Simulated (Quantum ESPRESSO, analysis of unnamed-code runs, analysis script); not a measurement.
Entries from a set of simulations; values are calculated unless marked as measured.

**Where V_O puts its levels in Li2O (Fm-3m) (Quantum ESPRESSO)**

The cell holds 80 atoms: 54 Li and 26 O. Cell: a = 9.855 Å, b = 9.855 Å, c = 9.855 Å, α = 60.0°, β = 60.0°, γ = 60.0°. It derives from Li2O (space group Fm-3m). Nearest the centre at fractional (0.667, 0.333, 0.667): Li31 at 2.10 Å, Li62 at 2.10 Å, Li40 at 2.10 Å, Li34 at 2.11 Å, Li44 at 2.11 Å, Li58 at 2.11 Å, Li68 at 2.11 Å, Li71 at 2.11 Å.

```
method                                                                                                     : Quantum ESPRESSO plane-wave DFT, PBEsol, GBRV 1.5 PBEsol potentials; relaxation of all atoms of a defect supercell (and 2 further levels or steps)
program                                                                                                    : Quantum ESPRESSO 7.5 and analysis script
settings of one run                                                                                        : k points one point (1/4, 1/4, 1/4), cutoff 544.228 eV, 163 bands, potential files O: o_pbesol_v1.2.uspp.F.UPF, Li: li_pbesol_v1.4.uspp.F.UPF, valence O: 6.0, Li: 3.0 e, potential kinds O: us, Li: us, strain 0.014 linear, eps taken at zero strain, pp set GBRV 1.5 PBEsol, ecut scale 0.9, cell from relaxed with Quantum ESPRESSO at this level in an earlier run
cost                                                                                                       : 3 runs, 15 min in all on 2 MPI ranks of Arm Neoverse V1, shared host (the runs of this entry)
notes                                                                                                      : What this leaves open: one k-point off the zone centre stands for the whole zone; PBEsol makes the gap too small and tends to spread out bound carriers.
gap of the host                                                                                            : 4.81 eV
level (plus 2/plus 1)                                                                                      : 1.31 eV above the valence top
level (plus 1/0)                                                                                           : 2.56 eV above the valence top
formation energy at charge plus 2, Fermi level at the valence top, the exchanged atoms from their elements : 2.60 eV
formation energy at charge plus 1, Fermi level at the valence top, the exchanged atoms from their elements : 3.91 eV
formation energy at charge 0, Fermi level at the valence top, the exchanged atoms from their elements      : 6.47 eV
```

With Quantum ESPRESSO, V_O has (+2/+1) at 1.31 and (+1/0) at 2.56 eV above the valence top, in a gap of 4.81 eV (charges 0 to +2 were run). The largest correction, 0.853 eV at charge +2, is 1.276 eV from the point charge and -0.423 eV from the shift.

[Logs are printed without paths, hosts, clocks, repeated set-up lines and the standing remarks that a program may print on its own settings, such as how far it seeks lower states.]

[Hosts, paths, dates, database ids (printed as entryN), source tags and the programs' standing remarks are cut or masked in the printed files.]
